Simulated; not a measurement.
Two G0W0 runs on Sn2SbS2I3 (Cmcm).

```xyz
16
Lattice="2.1744 -7.2326 0.0000 2.1744 7.2326 0.0000 0.0000 0.0000 16.0479" Properties=species:S:1:pos:R:3 pbc="T T T"
Sn    2.1744   -5.3053    7.6917
Sn    2.1744    5.3053   15.7157
Sn    2.1744    5.3053    8.3562
Sn    2.1744   -5.3053    0.3322
Sb    2.1744   -4.2798   12.0359
Sb    2.1744    4.2798    4.0120
S     2.1744    3.3090    1.3703
S     2.1744    3.3090    6.6537
S     2.1744   -3.3090    9.3942
S     2.1744   -3.3090   14.6776
I     2.1744   -0.9737    2.1250
I     2.1744    0.9737   10.1490
I     2.1744   -5.0654    4.0120
I     2.1744    0.9737   13.9228
I     2.1744   -0.9737    5.8989
I     2.1744    5.0654   12.0359
```

The cell and positions are those that the Materials Project relaxed with its own functionals (PBE, PBE+U or r2SCAN), kept fixed. Spin-orbit coupling is left out unless a run names it.

The first (start LDA, 4×4×2 mesh, 671 empty bands, screening to 70 eV, hard PAW files; 1 × NVIDIA GB200 (shared by 2 runs) with 16 threads of Arm Neoverse V2, shared host) gave, on its mesh: starting gap 0.56 eV, G0W0 gap 1.05 eV, RPA ε∞ (mean) 11.88, 2.6 min.

Q: The second changes empty bands from 671 to 1506 and screening cutoff (eV) from 70.0 to 120.0. What does it give?

It gave: starting gap 0.56 eV, G0W0 gap 1.11 eV, RPA ε∞ (mean) 11.86, 5.1 min. The G0W0 gap moves by +0.06 eV, +0.00 eV from the start and +0.06 eV from the correction. Σc changes by −0.27 eV at the valence top and −0.21 eV at the conduction bottom, and Σx − Vxc between them by +0.00 eV.

Limits: not at the basis limit; no spin-orbit coupling.

[Paths, hosts, dates, memory and timing lines, banners, echoed tables and standing remarks are left out of the program output.]

[Logs are printed without paths, hosts, clocks, repeated set-up lines and the standing remarks that a program may print on its own settings, such as how far it seeks lower states.]

[Runs of the session that timed out or met a known fault of the program may be left out.]

[Cells called generated may have been cut or substituted from an entry of the Crystallography Open Database or the Materials Project.]

[Hosts, paths, dates, database ids (printed as entryN), source tags and the programs' standing remarks are cut or masked in the printed files.]
